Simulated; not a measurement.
# Quasiparticle gap of LaRhO3 (Pnma), part 2 of 2

Aim: the quasiparticle gap of LaRhO3 (Pnma), starting from LDA.

LDA, then G0W0 on it, plane waves, PAW. Known limits of the many-body steps: finite bands, screening cutoff and k mesh; no spin-orbit coupling in G0W0; no spin polarisation.

So far. Step 2 (The LDA band structure): Over mesh and path the gap is 0.524 eV, from k = Γ to k = (0.000, 0.300, 0.000). The least direct gap found is 0.533 eV, at k = Γ. Step 3 (One-shot GW): Over all 8 irreducible mesh points the G0W0 gap is 1.117 eV, direct, at k = Γ. The LDA gap of this run on the mesh is 0.540 eV. The two states that bound the G0W0 gap lie that far apart at the start, so the correction of the gap is 1.117 − 0.540 = +0.577 eV.

In doubt: masses and optical values from hybrid runs of this build are listed as unsure (in some of the runs), which bears on the screening that GW takes from such a start.

## (4) Spin-orbit coupling

This run has two-component orbitals with spin-orbit coupling.

This step: DFT, LDA with spin-orbit coupling, plane waves, PAW.

Contents of input.yaml:

```yaml
crystal:
  lattice:
    - [5.7005, 0.0, 0.0]
    - [0.0, 7.8968, 0.0]
    - [0.0, 0.0, 5.5242]
  atoms:
    - { symbol: La, position: [0.44296, 0.25, 0.51397] }
    - { symbol: La, position: [0.05704, 0.75, 0.01397] }
    - { symbol: La, position: [0.94296, 0.25, 0.98603] }
    - { symbol: La, position: [0.55704, 0.75, 0.48603] }
    - { symbol: Rh, position: [0.0, 0.0, 0.5] }
    - { symbol: Rh, position: [0.5, 0.0, 0.0] }
    - { symbol: Rh, position: [0.5, 0.5, 0.0] }
    - { symbol: Rh, position: [0.0, 0.5, 0.5] }
    - { symbol: O, position: [0.2022, 0.0475, 0.803] }
    - { symbol: O, position: [0.2978, 0.9525, 0.303] }
    - { symbol: O, position: [0.7022, 0.4525, 0.697] }
    - { symbol: O, position: [0.7978, 0.5475, 0.197] }
    - { symbol: O, position: [0.7978, 0.9525, 0.197] }
    - { symbol: O, position: [0.7022, 0.0475, 0.697] }
    - { symbol: O, position: [0.2978, 0.5475, 0.303] }
    - { symbol: O, position: [0.2022, 0.4525, 0.803] }
    - { symbol: O, position: [0.0204, 0.25, 0.4082] }
    - { symbol: O, position: [0.4796, 0.75, 0.9082] }
    - { symbol: O, position: [0.5204, 0.25, 0.0918] }
    - { symbol: O, position: [0.9796, 0.75, 0.5918] }
kpoints:
  mp_grid: { grid: [4, 4, 4] }
  band_path:
    path:
      - [0.0, 0.0, 0.0]
      - [0.5, 0.0, 0.0]
      - [0.5, 0.5, 0.0]
      - [0.0, 0.5, 0.0]
      - [0.0, 0.0, 0.5]
      - [0.5, 0.0, 0.5]
      - [0.5, 0.5, 0.5]
      - [0.0, 0.5, 0.5]
      - [0.0, 0.3, 0.0]
    npoints: 1
hamiltonian:
  xc: lda
scf:
  occupations: { method: fermi_dirac, width: 0.02 }
  n_extra_bands: 20
magnetization:
  noncollinear: true
  spin_orbit: true
output:
  eigenvalues: true
```

Started as:

```
> dft run input.yaml --threads 24 --pin off --max-ram 82944MiB --backend cuda --events-out ev --progress --plain --runs-dir out --devices 1 --max-vram 78GiB
```

Numbers of over 12 decimals in the logs are rounded to 6 here.

Log:

```text
[...]
GPUs: using 1 of 1 available (devices: 1).
[...]
non-collinear run that drives no moment, with spin-orbit: no starting moment large enough to seed its density (crystal.atoms[].spin), no starting occupations that ask for one, no magnetisation constraint and no magnetic field, so the semilocal B_xc is pinned to zero
[...]
Crystal: 20 atoms, lattice volume = 248.676 Å³
Basis set: ecut = 420 eV, 4875 PW (Γ)
Bands: 204, of which v1, the nominal top of the filled ones, is band 184 counted from 1 (183 counted from 0)
Symmetry: 8 space group operations + 8 with time reversal
[...]
k-points: 27 of 64
Projection manifold: j_resolved (fully-relativistic pseudo-atomic orbitals)
[...]
SCF iter   1: F=—  HF=-56144.668677 eV  |F-HF|=—  |Δ(HF+E_count)|=         —  Δρ=4.15e-1  dr2=7.87e2  dr2_m=0.00e0 (ungated)  ethr=3.10e-3  |M|=0.00e0 ∫|m|=0.00e0 μB  |m|>n=0.0e0 m-floor=0.0e0 τ_xc=0.0e0  β_m=0.30  ⟨swp⟩=4.0  Hψ=12211  notcnv=0
[...]
spin=Noncollinear: Kerker preconditioning applied to the charge; magnetization (m_x, m_y, m_z) channels mix plain (no charge-response kernel on spin).
SCF iter   2: F=—  HF=-56132.837175 eV  |F-HF|=—  |Δ(HF+E_count)|=    1.18e1  Δρ=1.32e-1  dr2=2.41e1  dr2_m=0.00e0 (ungated)  ethr=3.10e-3  |M|=0.00e0 ∫|m|=0.00e0 μB  |m|>n=0.0e0 m-floor=0.0e0 τ_xc=0.0e0  β_m=0.27  ⟨swp⟩=17.4  Hψ=31193  notcnv=0  defer=32
[...]
spin=Noncollinear: Resta preconditioning applied to the charge; magnetization (m_x, m_y, m_z) channels mix plain (no charge-response kernel on spin).
[...]
SCF 1 converged in 12 iterations: F = -56123.924119 eV  dr2 = 7.59e-8
[...]
SCF converged after 12 iterations
[...]
```

It took 5.5 s on 1 × NVIDIA GB200 (shared by 2 runs) with 24 threads of Arm Neoverse V2, shared host; peak memory 1.8 GiB; 48 s of CPU time.

Numbers from this step:

```yaml
gap: 0.5231 eV
valence_top_at: Γ
conduction_bottom_at: k = (0.000, 0.250, 0.000)
least_direct_gap: 0.5255 eV
```

Over mesh and listed points the gap is 0.523 eV, from k = Γ to k = (0.000, 0.250, 0.000). The least direct gap found is 0.526 eV, at k = Γ. LDA+SOC against LDA: 0.523 − 0.524 = −0.001 eV. Mesh, set of files and cutoff are the same, but the conduction bottom lies at another k point, so this need not be the shift of one pair of states. The spin-orbit run sees mesh and listed points alone, so its gap is an upper bound: the coupling can move an edge off these points, and the change over the zone, its sign included where it is small, is not known.

## (5) Side by side

Each gap is the least one over the points named; times are wall times on shared hosts, not benchmarks. A G0W0 time includes the run's own self-consistent start. Runs with listed points see these and the mesh alone, so an edge that moves elsewhere is missed. Rows marked * are further runs, not shown as steps, whose inputs differ from the G0W0 step on the same start in the columns given; solver thresholds can differ too.

```
    level   mesh       files, cutoff   bands summed, screening                         points  gap (eV)  valence top      conduction bottom  least direct gap (eV)   time
      LDA  4×4×4  soft_2 PAW, 420 eV                         -                  mesh and path     0.524            Γ  (0.000, 0.300, 0.000)                  0.533  2.6 s
  LDA+SOC  4×4×4  soft_2 PAW, 420 eV                         -         mesh and listed points     0.523            Γ  (0.000, 0.250, 0.000)                  0.526  5.5 s
G0W0@LDA*  2×2×2  soft_2 PAW, 420 eV                245, 42 eV  all 8 irreducible mesh points     1.154            Γ                      Γ                  1.154  4.4 s
G0W0@LDA*  2×2×2  soft_2 PAW, 420 eV                526, 84 eV  all 8 irreducible mesh points     1.097            Γ                      Γ                  1.097  7.1 s
 G0W0@LDA  2×2×2  soft_2 PAW, 420 eV              1027, 140 eV  all 8 irreducible mesh points     1.117            Γ                      Γ                  1.117   15 s
G0W0@LDA*  2×2×2  soft_2 PAW, 420 eV  526, 84 eV, plasmon pole  all 8 irreducible mesh points     1.195            Γ                      Γ                  1.195  6.4 s
```

## (6) What came out

| Item | Value |
| --- | --- |
| LDA gap over mesh and path | 0.524 eV, from k = Γ to k = (0.000, 0.300, 0.000) |
| G0W0@LDA gap over all 8 irreducible mesh points | 1.117 eV, direct, at k = Γ |
| LDA+SOC gap over mesh and listed points | 0.523 eV |
| GW settings | 2×2×2 mesh, 935 empty bands, screening to 140 eV |
| known limits | finite bands, screening cutoff and k mesh; no spin-orbit coupling in G0W0; no spin polarisation |

In words: Over all 8 irreducible mesh points the G0W0 gap is 1.117 eV, direct, at k = Γ. The LDA gap of this run on the mesh is 0.540 eV. The two states that bound the G0W0 gap lie that far apart at the start, so the correction of the gap is 1.117 − 0.540 = +0.577 eV. The valence state moves by 13.853 − 13.717 = +0.136 eV and the conduction state by 14.970 − 14.257 = +0.713 eV, on the run's own scale; with 245 bands the edge states move by +0.696 and +1.309 eV, so the split between the edges depends on the bands and cutoff. Over mesh and path, LDA puts the conduction bottom at k = (0.000, 0.300, 0.000), where no G0W0 correction was computed. The G0W0 gap over the whole zone is therefore not known from this run; at its settings it can only be equal to or under the 1.117 eV found, and no correction is carried over from another point. For the start itself the gap is 0.524 eV over mesh and path and 0.540 eV on the mesh of the G0W0 run, in runs that differ in mesh (4×4×4 and 2×2×2). From 245 bands and 42 eV to 1027 bands and 140 eV the gap moves by 1.117 − 1.154 = −0.037 eV (rung by rung 1.154, 1.097, 1.117 eV); bands and screening cutoff rise together, so their parts are not told apart. The gap turns back along the series (1.154, 1.097, 1.117 eV), so no line is drawn and the limit is not known. With the plasmon pole model in place of the contour deformation model and all else as in the G0W0@LDA row with 526 bands, the gap differs by 1.195 − 1.097 = +0.098 eV. G0W0 on other starts in this series, not shown as steps and not all at these settings: 2.351 eV on HSE06 (2×2×2, soft_2 PAW, 526 bands, 84 eV) and 2.612 eV on PBE0 (2×2×2, soft_2 PAW, 526 bands, 84 eV). LDA+SOC against LDA: 0.523 − 0.524 = −0.001 eV. Mesh, set of files and cutoff are the same, but the conduction bottom lies at another k point, so this need not be the shift of one pair of states. The spin-orbit run sees mesh and listed points alone, so its gap is an upper bound: the coupling can move an edge off these points, and the change over the zone, its sign included where it is small, is not known. What spin-orbit coupling does to the G0W0 levels was not computed, so no sum with the G0W0 gap is formed. The G0W0 runs are scalar-relativistic. The runs have no spin polarisation, and the cell holds Rh; whether a magnetic state lies lower is not shown here. Where d states form a band edge, one-shot GW is known to depend on its start; the orbital character of the edges was not analysed here. The cell holds La; where the f levels lie against the gap was not analysed here. No pair of G0W0 runs that differ in the mesh alone is shown (2×2×2 is a supercell whose nearest images lie 11 Å apart), so the error from the mesh is not known here. G0W0@LDA runs of this series with other atomic data on the same mesh, not shown as steps, give 1.095 eV (hard PAW, 930 eV, 526 bands, screening to 84 eV; the table's row with the same empty bands and screening cutoff has 1.097 eV); where bands and cutoffs differ too, the part of the files is not isolated.

[Paths, hosts, dates, memory and timing lines, banners, echoed tables and standing remarks are left out of the program output.]

[Logs are printed without paths, hosts, clocks, repeated set-up lines and the standing remarks that a program may print on its own settings, such as how far it seeks lower states.]

[Runs of the session that timed out or met a known fault of the program may be left out.]

[Cells called generated may have been cut or substituted from an entry of the Crystallography Open Database or the Materials Project.]

[Hosts, paths, dates, database ids (printed as entryN), source tags and the programs' standing remarks are cut or masked in the printed files.]

[Where an RPA ε∞ is given, it is that of the G0W0 mesh and is not shown converged in it. Names of k-points follow the symmetry that the program found, which can be lower than the space group named. Band edges on a path are those of the sampled points; other points can move an edge, and change direct to indirect where valleys lie close.]

[Hybrid gaps are those of their k-mesh and are not shown converged in it.]
